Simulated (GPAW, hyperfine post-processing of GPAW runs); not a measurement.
# Reading the 133Cs spectrum of Cs2MnS2

Calculated values: DFT, revPBE+U, plane-wave PAW, GPAW setups, collinear spin, scalar-relativistic (GPAW), contact and point-dipole shifts scaled to 320 K with Θ = 0 K (a pure Curie law); spin-only moments, above the ordering temperature.

```
Cs Mn S
1.0
    -3.79450    6.89050    3.20700
     3.79450   -6.89050    3.20700
     3.79450    6.89050   -3.20700
Cs Mn S
4 2 4
Direct
  0.65011 0.15704 0.80715
  0.34989 0.84296 0.19285
  0.84989 0.65704 0.50693
  0.15011 0.34296 0.49307
  0.75000 0.75000 0.00000
  0.25000 0.25000 0.00000
  0.40214 0.31746 0.71960
  0.59786 0.68254 0.28040
  0.09787 0.81746 0.91533
  0.90213 0.18254 0.08467
```

133Cs MAS at 9.4 T (52.9 MHz), 62.5 kHz, 320 K; contact and dipolar shift alone, no orbital or quadrupolar part; lines under 1.5 % of the strongest are left out. Lines of the NMR spectrum (strongest = 100):

| position (ppm) | intensity |
| --- | --- |
| 11984.6 | 10 |
| 13167.0 | 100 |
| 14349.3 | 7.2 |
| 15531.7 | 1.9 |

Q: Find the isotropic shifts among the lines and assign them to the Cs sites.

Sidebands are spaced by 1182 ppm (the spinning rate over the resonance of 52.9 MHz). An isotropic line need not be the tallest: it is the area-weighted centre of its own family of sidebands, and the one that stays put when the rate is changed. Isotropic shifts: 13167 ppm for atom 1 and the 3 atoms equivalent to it (8 Mn through links of 63 to 152° (12)), reduced anisotropy 1281 ppm.

The run (GPAW, SCF, revPBE+U, spin-polarised, Cs2MnS2, 10 atoms, k-mesh 4×4×4, cutoff 500 eV) took 4.7 min on 4 MPI ranks of Arm Neoverse V1, shared host.

[Logs are printed without paths, hosts, clocks, repeated set-up lines and the standing remarks that a program may print on its own settings, such as how far it seeks lower states.]

[Hosts, paths, dates, database ids (printed as entryN), source tags and the programs' standing remarks are cut or masked in the printed files.]
